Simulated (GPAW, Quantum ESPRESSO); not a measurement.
# Near-edge structure at the Al K edge of AlWO4 (Cmmm), part 3 of 5

Aim: the Al K edge of AlWO4 (Cmmm) by two routes, a Lanczos recursion (XSpectra) and a sum over empty bands (GPAW), to see which features are robust.

Quantum ESPRESSO 7.5 and GPAW 26.7.0; core-hole supercells, plane-wave PAW LDA.

So far. Step 2 (The field without a hole (Quantum ESPRESSO)): The mesh shows no gap, so the system is treated as a metal and the core electron is put at the Fermi level (neutral cell). Step 3 (Spectrum without a core hole, Al atom 2 (Quantum …): Main maxima below 24 eV (height): 0.8 eV (0.14), 12.7 eV (2.92), 14.0 eV (2.92) and 18.7 eV (1.37). A K edge sees empty p states on the absorber.

## (8) Spectrum with XCH, Al atom 2 (Quantum ESPRESSO)

Level of this step: X-ray absorption near-edge structure, plane-wave PAW LDA, one-electron final states by a Lanczos continued fraction (Quantum ESPRESSO).

The Lanczos recursion gives the spectrum without computing empty bands; each polarisation needs a run of its own on the full k mesh. xe0 is set between filled and empty states, and states below it are cut, here at the Fermi level, which holds the excited electron. The file of filecore holds the core orbital, taken from the hole-free data set.

File xspectra.in:

```
&input_xspectra
   calculation='xanes_dipole', edge='K'
   prefix='x', outdir='tmp', xiabs=2, xe0=12.115
   xonly_plot=.false., x_save_file='xanes.sav'
   xniter=3000, xcheck_conv=20, xerror=0.005
   xcoordcrys=.false., xepsilon(1)=1, xepsilon(2)=0, xepsilon(3)=0
/
&plot
   xnepoint=413, xemin=-10, xemax=45, terminator=.true., cut_occ_states=.true.
   xgamma=0.4
/
&pseudos
   filecore='../Al.wfc'
/
&cut_occ
   cut_desmooth=0.1, cut_stepl=0.05, cut_stepu=0.05, cut_ierror=1e-5
/
5 5 5 0 0 0
```

xspectra_1.in, as its differences from xspectra.in of step 8:

```diff
@@ -5,3 +5,3 @@
    xniter=3000, xcheck_conv=20, xerror=0.005
-   xcoordcrys=.false., xepsilon(1)=1, xepsilon(2)=0, xepsilon(3)=0
+   xcoordcrys=.false., xepsilon(1)=0, xepsilon(2)=1, xepsilon(3)=0
 /
```

xspectra_2.in, as its differences from xspectra_1.in of step 8:

```diff
@@ -5,3 +5,3 @@
    xniter=3000, xcheck_conv=20, xerror=0.005
-   xcoordcrys=.false., xepsilon(1)=0, xepsilon(2)=1, xepsilon(3)=0
+   xcoordcrys=.false., xepsilon(1)=0, xepsilon(2)=0, xepsilon(3)=1
 /
```

Launch:

```sh
$ OMP_NUM_THREADS=1 mpirun --oversubscribe --bind-to none -np 4 xspectra.x -nk 4 -in xspectra.in > xspectra.out
```

Numbers of over 12 decimals in the logs are rounded to 6 here.

Output:

```text
     [... banner and references ...]
Reading input_file

     calculation: xanes_dipole

     xepsilon  [cartesian coordinates]:   1.000000   0.000000   0.000000

     xonly_plot: FALSE
        => complete calculation: Lanczos + spectrum plot

     filecore (core-wavefunction file): ../Al.wfc

     main plot parameters:
        cut_occ_states: TRUE
        gamma_mode:  constant
        -> using xgamma [eV]:  0.40
        xemin [eV]: -10.00
        xemax [eV]:  45.00
        xnepoint:  413
        xe0 [eV]:  12.115000 (energy zero read in input file)

     WARNING: variable ef_r is obsolete

                      Reading SCF save directory: x.save

     tmp/x.save/

     Exchange-correlation= PZ
                           (   1   1   0   0   0   0   0)

     G-vector sticks info

                           Getting the Fermi energy

     From SCF save directory:
        ehomo [eV]:   12.4715 (highest occupied level)
        elumo [eV]:   12.4893 (lowest occupied level)
        ef    [eV]:   12.4715

     -> ef (in eV) will be written in x_save_file

                           Energy zero of the spectrum

     -> ef will NOT be used as energy zero of the spectrum
       (because xe0 read in input file)

     G-vector sticks info

     bravais-lattice index     =            0
     lattice parameter (alat)  =      12.5543  a.u.
     unit-cell volume          =    2006.5005 (a.u.)^3
     number of atoms/cell      =           30
     number of atomic types    =            4
     number of electrons       =       206.00
     number of Kohn-Sham states=          127
     kinetic-energy cutoff     =      50.0000  Ry
     charge density cutoff     =     410.0000  Ry
     Exchange-correlation= PZ
                           (   1   1   0   0   0   0   0)

     celldm(1)=  12.554302  celldm(2)=   0.000000  celldm(3)=   0.000000
     celldm(4)=   0.000000  celldm(5)=   0.000000  celldm(6)=   0.000000

     crystal axes: (cart. coord. in units of alat)
               a(1) = (   0.000000   1.000000   0.000000 )
               a(2) = (  -0.954845   0.000000   0.424804 )
               a(3) = (   0.477423  -0.500000   0.849608 )

     reciprocal axes: (cart. coord. in units 2 pi/alat)
               b(1) = (  0.209458  1.000000  0.470806 )
               b(2) = ( -0.837832  0.000000  0.470806 )
               b(3) = (  0.418916 -0.000000  0.941611 )

     ../pp/W.lda-spn-kjpaw.UPF
     Pseudo is Projector augmented-wave + core cor, Zval = 14.0
     Shape of augmentation charge: PSQ
     Using radial grid of 1273 points,  6 beta functions with:
                l(1) =   0
                l(2) =   0
                l(3) =   1
                l(4) =   1
                l(5) =   2
                l(6) =   2
     Q(r) pseudized with 0 coefficients

     PseudoPot. #2 for Al:     Pseudo is Projector augmented-wave + core cor, Zval =  4.0

     PseudoPot. #3 for Al:     Pseudo is Projector augmented-wave + core cor, Zval =  3.0

     ../pp/O.lda-n-kjpaw.UPF
     Pseudo is Projector augmented-wave + core cor, Zval =  6.0
     Shape of augmentation charge: PSQ
     Using radial grid of 1095 points,  4 beta functions with:
                l(1) =   0
                l(2) =   0
                l(3) =   1
                l(4) =   1
     Q(r) pseudized with 0 coefficients

     atomic species   valence    mass     pseudopotential
     W                14.00     1.00000     W ( 1.00)
     Al0               4.00     1.00000     Al( 1.00)
     Al                3.00     1.00000     Al( 1.00)
     O                 6.00     1.00000     O ( 1.00)

      2 Sym. Ops. (no inversion) found

   Cartesian axes

     site n.     atom                  positions (alat units)
         1        W      tau(   1) = (   0.0000000   0.0000000   0.2124019  )
         2        W      tau(   2) = (  -0.0000000   0.0000000   0.6372058  )
         3        W      tau(   3) = (  -0.4774227   0.5000000   0.6372058  )
         4        W      tau(   4) = (  -0.4774227   0.5000000   0.2124019  )
[...]
15        O      tau(  15) = (   0.0000000  -0.2152926   0.8496077  )
[...]
28        O      tau(  28) = (  -0.1893424   0.5000000   0.6372058  )
        29        O      tau(  29) = (  -0.1893424   0.5000000   0.2124019  )
        30        O      tau(  30) = (  -0.1893424   0.5000000   1.0620097  )

     number of k points=   125  Marzari-Vanderbilt smearing, width (Ry)=  0.0150

     Number of k-points >= 100: set verbosity='high' to print them.

     Dense  grid:   281325 G-vectors     FFT dimensions: (  81,  90,  90)

     Smooth grid:    95793 G-vectors     FFT dimensions: (  60,  60,  64)

     The potential is recalculated from file :
     tmp/x.save/charge-density

     Starting wfcs are  165 atomic wfcs
     Checking if some PAW data can be deallocated...

               Reading core wavefunction file for the absorbing atom

     ../Al.wfc successfully read

                              Attributing the PAW radii
                     for the absorbing atom [units: Bohr radius]

        PAW proj 1: r_paw(l= 0)= 2.85  (1.5*r_cut)
        PAW proj 2: r_paw(l= 0)= 2.85  (1.5*r_cut)
        PAW proj 3: r_paw(l= 1)= 2.85  (1.5*r_cut)
        PAW proj 4: r_paw(l= 1)= 2.85  (1.5*r_cut)

        NB: The calculation will not necessary use all these r_paw values.
            - For a edge in the electric-dipole approximation,
              only the r_paw(l=1) values are used.
            - For a K edge in the electric-quadrupole approximation,
              only the r_paw(l=2) values are used.

            - For a L2 or L3 edge in the electric-quadrupole approximation,

              all projectors (s, p and d) are used.

                          Starting XANES calculation
                     in the electric dipole approximation

     Method of calculation based on the Lanczos recursion algorithm
        - STEP 1: Construction of a kpoint-dependent Lanczos basis,
          in which the Hamiltonian is tridiagonal (each 'iter'
          corresponds to the calculation of one more Lanczos vector)
        - STEP 2: Calculation of the cross-section as a continued fraction
          averaged over the k-points.

     ... Begin STEP 1 ...

        Radial transition matrix element(s) used in the calculation of the
        initial vector of the Lanczos basis (|tilde{phi}_abs> normalized)
        | For PAW proj. (l=1) #1: radial matrix element =   0.026636768
        | For PAW proj. (l=1) #2: radial matrix element =   0.041269511

NB: the    32 k-point are not all listed below because npool=  4
        |-------------------------------------------------------------
        ! k-point #     1:  ( 0.0000,  0.0000,  0.0000),  0.0160,   1
        |-------------------------------------------------------------
 okvan= T
        |   Norm of the initial Lanczos vector: 0.27073386E-01
        |   Estimated error at iter     20:   1.00702141
        |   Estimated error at iter     40:   0.53606156
        |   Estimated error at iter     60:   0.26741136
        |   Estimated error at iter     80:   0.23349621
        |   Estimated error at iter    100:   0.34439596
[...]
!   => CONVERGED at iter    380 with error=  0.00460460
        |-------------------------------------------------------------
        ! k-point #     2:  ( 0.0838,  0.0000,  0.1883),  0.0160,   1
        |-------------------------------------------------------------
 okvan= T
        |   Norm of the initial Lanczos vector: 0.27073215E-01
[...]
!   => CONVERGED at iter    620 with error=  0.00346820
        |-------------------------------------------------------------
     [... 29 further k-points ...]
        ! k-point #    32:  (-0.0419,  0.2000,  0.3766),  0.0160,   1
        |-------------------------------------------------------------
 okvan= T
        |   Norm of the initial Lanczos vector: 0.27073264E-01
[...]
|   Estimated error at iter    600:   0.01098840
        |   Estimated error at iter    620:   0.00915023
        |   Estimated error at iter    640:   0.01095439
        !   => CONVERGED at iter    660 with error=  0.00446792

     Results of STEP 1 successfully written in x_save_file
     x_save_file name:
     ->  xanes.sav
     x_save_file version:  2

     ... End STEP 1 ...

     ... Begin STEP 2 ...

     The spectrum is calculated using the following parameters:
        xe0 [eV]:   12.1150
        the occupied states are elimintate from the spectrum
        xemin [eV]: -10.00
        xemax [eV]:  45.00
        xnepoint:  413
        constant broadening parameter [eV]:    0.400
        Core level energy [eV]:  -1559.
         (from electron binding energy of neutral atoms in X-ray data booklet)

     Cross-section successfully written in xanes.dat

     ... End STEP 2 ...

                                END JOB XSpectra
```

It took 23 min on 4 MPI ranks of Arm Neoverse V1, shared host; peak memory 0.34 GiB; 1.5 h of CPU time.

The Al K spectrum, Al atom 2, excited-electron core hole (neutral cell) (energy from the energy zero of the input (xe0, at the border of filled and empty states); intensity scaled to a mean of 1 over the first 20 eV; the points at xe0, where the cut of filled states can leave a spike, are interpolated; polarised curves are means over the symmetry-equivalent atoms):

```tsv
E (eV)	isotropic	ε ∥ x	ε ∥ y	ε ∥ z
-2.0	0.03	0.03	0.03	0.03
-1.5	0.04	0.04	0.03	0.04
-1.0	0.04	0.05	0.04	0.05
-0.5	0.07	0.08	0.06	0.06
0.0	0.13	0.15	0.09	0.14
0.5	0.19	0.20	0.13	0.23
1.0	0.18	0.16	0.14	0.24
1.5	0.13	0.12	0.15	0.13
2.0	0.11	0.10	0.14	0.10
2.5	0.12	0.11	0.13	0.11
3.0	0.14	0.12	0.15	0.14
3.5	0.20	0.16	0.23	0.21
4.0	0.36	0.23	0.44	0.41
4.5	0.72	0.35	1.01	0.79
5.0	0.94	0.63	1.22	0.96
5.5	1.12	1.44	0.95	0.98
6.0	1.78	3.68	0.75	0.91
6.5	1.93	4.14	0.80	0.84
7.0	1.40	1.87	1.28	1.07
7.5	1.68	1.33	2.11	1.61
8.0	2.16	1.47	2.71	2.30
8.5	3.02	1.76	3.89	3.40
9.0	3.09	2.11	3.58	3.58
9.5	2.55	2.21	2.83	2.61
10.0	2.37	2.10	2.55	2.46
10.5	2.14	1.76	2.05	2.62
11.0	1.73	1.52	1.47	2.21
11.5	1.41	1.20	1.04	2.00
12.0	1.21	0.80	0.82	2.01
12.5	0.96	0.58	0.70	1.60
13.0	0.74	0.55	0.59	1.07
13.5	0.60	0.59	0.54	0.66
14.0	0.54	0.63	0.49	0.50
14.5	0.55	0.76	0.48	0.42
15.0	0.57	0.82	0.58	0.30
15.5	0.59	0.78	0.75	0.24
16.0	0.61	0.73	0.89	0.21
16.5	0.57	0.65	0.84	0.23
17.0	0.49	0.60	0.62	0.26
17.5	0.53	0.61	0.60	0.38
18.0	0.63	0.63	0.69	0.55
18.5	0.60	0.54	0.62	0.65
19.0	0.55	0.46	0.50	0.69
19.5	0.52	0.36	0.41	0.78
20.0	0.48	0.33	0.36	0.74
20.5	0.41	0.35	0.38	0.50
21.0	0.38	0.43	0.35	0.37
21.5	0.37	0.49	0.31	0.31
22.0	0.36	0.52	0.29	0.29
22.5	0.34	0.49	0.28	0.24
23.0	0.30	0.40	0.28	0.23
23.5	0.30	0.35	0.30	0.24
24.0	0.31	0.34	0.33	0.26
24.5	0.32	0.37	0.33	0.26
25.0	0.36	0.40	0.38	0.30
25.5	0.41	0.41	0.45	0.38
26.0	0.47	0.45	0.49	0.46
26.5	0.49	0.49	0.52	0.45
27.0	0.52	0.52	0.56	0.48
27.5	0.57	0.55	0.67	0.50
28.0	0.68	0.61	0.92	0.52
28.5	0.82	0.73	1.06	0.66
29.0	0.83	0.76	1.00	0.74
29.5	0.85	0.91	0.89	0.75
30.0	0.87	1.04	0.72	0.84
30.5	0.81	0.93	0.66	0.85
31.0	0.74	0.81	0.60	0.83
31.5	0.70	0.76	0.56	0.78
32.0	0.62	0.66	0.54	0.65
```

Main maxima below 24 eV (height): 0.7 eV (0.20), 6.3 eV (2.11), 8.7 eV (3.33), 16.0 eV (0.61) and 18.2 eV (0.63). 

The total-energy difference is 1564.98 eV. One term is added: -13.88 eV, since the hole is spin-paired here and a spin-polarised one costs that much less in the free atom (computed apart). The photon energy is then 1551.10 eV. The tabulated edge of the element is 1559 eV. The functional leaves an error in such absolute values: in the free atom LDA prices this hole 7.2 eV below PBE (computed apart), and PBE is itself good to a few eV.

## (9) Another broadening

The final state's lifetime shortens with energy, so measured features broaden above the edge; the saved Lanczos coefficients are redrawn with a width that grows.

File xspectra_plot.in:

```
&input_xspectra
   calculation='xanes_dipole', edge='K'
   prefix='x', outdir='tmp', xiabs=2, xe0=12.115
   xonly_plot=.true., x_save_file='xanes.sav'
   xniter=3000, xcheck_conv=20, xerror=0.005
   xcoordcrys=.false., xepsilon(1)=1, xepsilon(2)=0, xepsilon(3)=0
/
&plot
   xnepoint=413, xemin=-10, xemax=45, terminator=.true., cut_occ_states=.true.
   gamma_mode='variable', gamma_energy(1)=4, gamma_energy(2)=25, gamma_value(1)=0.3, gamma_value(2)=2.5
/
&pseudos
   filecore='../Al.wfc'
/
&cut_occ
   cut_desmooth=0.1, cut_stepl=0.05, cut_stepu=0.05, cut_ierror=1e-5
/
5 5 5 0 0 0
```

Launch:

```sh
$ OMP_NUM_THREADS=1 xspectra.x -in xspectra_plot.in > xspectra_plot.out
```

Output:

```text
     [... banner and references ...]
Reading input_file
     -------------------------------------------------------------------------

     calculation: xanes_dipole

     xonly_plot: TRUE
        => only the spectrum plot

     main plot parameters:
        cut_occ_states: TRUE
        gamma_mode:  variable
        -> first, constant up to point ( 4.00, 0.30) [eV]
        -> then, linear up to point (25.00, 2.50) [eV]
        -> finally, constant up to xemax
        xemin [eV]: -10.00
        xemax [eV]:  45.00
        xnepoint:  413
[...]
xemin [eV]: -10.00
        xemax [eV]:  45.00
        xnepoint:  413
        energy-dependent broadening parameter:
         -> first, constant up to point ( 4.00, 0.30) [eV]
         -> then, linear up to point (25.00, 2.50) [eV]
         -> finally, constant up to xemax
        Core level energy [eV]:  -1559.
         (from electron binding energy of neutral atoms in X-ray data booklet)

     Cross-section successfully written in xanes.dat

     -------------------------------------------------------------------------
                                END JOB XSpectra
     -------------------------------------------------------------------------
[key lines of the parts left out:]
Fermi level [eV]:  12.4715
```

Run time: 7.3 s. Hardware: 1 MPI rank; peak memory 0.05 GiB.

With a Lorentzian half width 0.3 eV up to 4 eV, rising linearly to 2.5 eV at 25 eV, the maxima are 0.7 eV (0.21), 6.3 eV (1.93) and 8.8 eV (2.65).

## (10) The field without a hole (GPAW)

The second program starts from its own ground state, on the same cell and functional.

File scf.py:

```python
import numpy as np
from ase import Atoms
from ase.parallel import parprint, paropen
from gpaw import GPAW, PW, FermiDirac, Mixer, MixerDif, setup_paths
from gpaw.test import gen
setup_paths.insert(0, '.')
gen('Al', name='nch1s', xcname='LDA', corehole=(1, 0, 0), write_xml=True)
from gpaw.mpi import world
world.barrier()

atoms = Atoms('WAlO4',
    cell=[[3.17173431, -3.32172528, 0],
     [3.17173431, 3.32172528, 0],
     [0, 0, 2.82216346]],
    scaled_positions=[[0, 0, 0.5],
     [0.5, 0.5, 0],
     [0.21529261, 0.78470739, 0],
     [0.78470739, 0.21529261, 0],
     [0.69829635, 0.69829635, 0.5],
     [0.30170365, 0.30170365, 0.5]],
    pbc=True)
atoms.calc = calc = GPAW(legacy_gpaw=True, mode=PW(500, force_complex_dtype=True), xc='LDA', setups={1: 'nch1s'},
    kpts={'size': (6, 6, 9), 'gamma': True}, occupations=FermiDirac(0.05),
    charge=0, mixer=Mixer(0.1, 5, 50), maxiter=150,
    convergence={'density': 0.0001, 'eigenstates': 1e-6}, txt='scf.txt')
energy = atoms.get_potential_energy() + calc.get_reference_energy()
ef = calc.get_fermi_level()
out = dict(energy=energy, fermi=ef, forces=atoms.get_forces().tolist())
parprint(f'all-electron energy {energy:.4f} eV, Fermi level {ef:.4f} eV')
ev = np.array([[calc.get_eigenvalues(k, s) for k in range(len(calc.get_ibz_k_points()))] for s in range(calc.get_number_of_spins())])
out['homo'], out['lumo'], out['counts'] = ev[ev < ef].max(), ev[ev > ef].min(), sorted(set((ev < ef).sum((0, 2)).tolist()))
out['filled'] = (ev[:, 0] < ef).sum(1).tolist()
import json
with paropen('out.json', 'w') as f:
    json.dump(out, f)
```

Launch:

```sh
$ OMP_NUM_THREADS=1 mpirun -n 4 gpaw python scf.py
```

Output:

```text
Input parameters:
  convergence: {density: 0.0001,
                eigenstates: 1e-06}
  kpts: {gamma: True,
         size: (6, 6, 9)}
  maxiter: 150
  mixer: {backend: pulay,
          beta: 0.1,
          method: separate,
          nmaxold: 5,
          weight: 50}
  mode: {ecut: 500.0,
         force_complex_dtype: True,
         name: pw}
  occupations: {fixmagmom: False,
                name: fermi-dirac,
[...]
3s(2) :    -0.287726     1.053448
*s    :     0.712274
3p(1) :    -0.102289     0.999482
*p    :     0.897711
*d    :     0.000000
--------------------------------

Diagonalizing with gridspacing h=0.050

state   all-electron     PAW
-------------------------------
3s:      -0.287726    -0.287811
3p:      -0.102289    -0.102345
*d:                    0.027274
*f:                    0.064816
-------------------------------
all-electron energy -453260.6765 eV, Fermi level 8.6013 eV
[key lines of the parts left out:]
Converged after 14 iterations.
Dipole moment: (-0.000000, -0.000000, -0.000000) |e|*Ang
Free energy:    -54.526306
Fermi level: 8.60134
```

The mesh shows no gap, so the system is treated as a metal and the core electron is put at the Fermi level (neutral cell).

(Continued in part 4 of 5.)

[Banner, clock and machine lines of the logs are left out without a mark of their own.]

[Logs are printed without paths, hosts, clocks, repeated set-up lines and the standing remarks that a program may print on its own settings, such as how far it seeks lower states.]

[Hosts, paths, dates, database ids (printed as entryN), source tags and the programs' standing remarks are cut or masked in the printed files.]

[Lists of maxima count a maximum above −3 eV only where it reaches 4 % of the highest in the window and stands out from its surroundings by 2 % of it (1.5 % where it reaches 55 %); shoulders and weaker maxima are passed over, and of the rest the first, up to two pre-edge ones and the few strongest are named.]
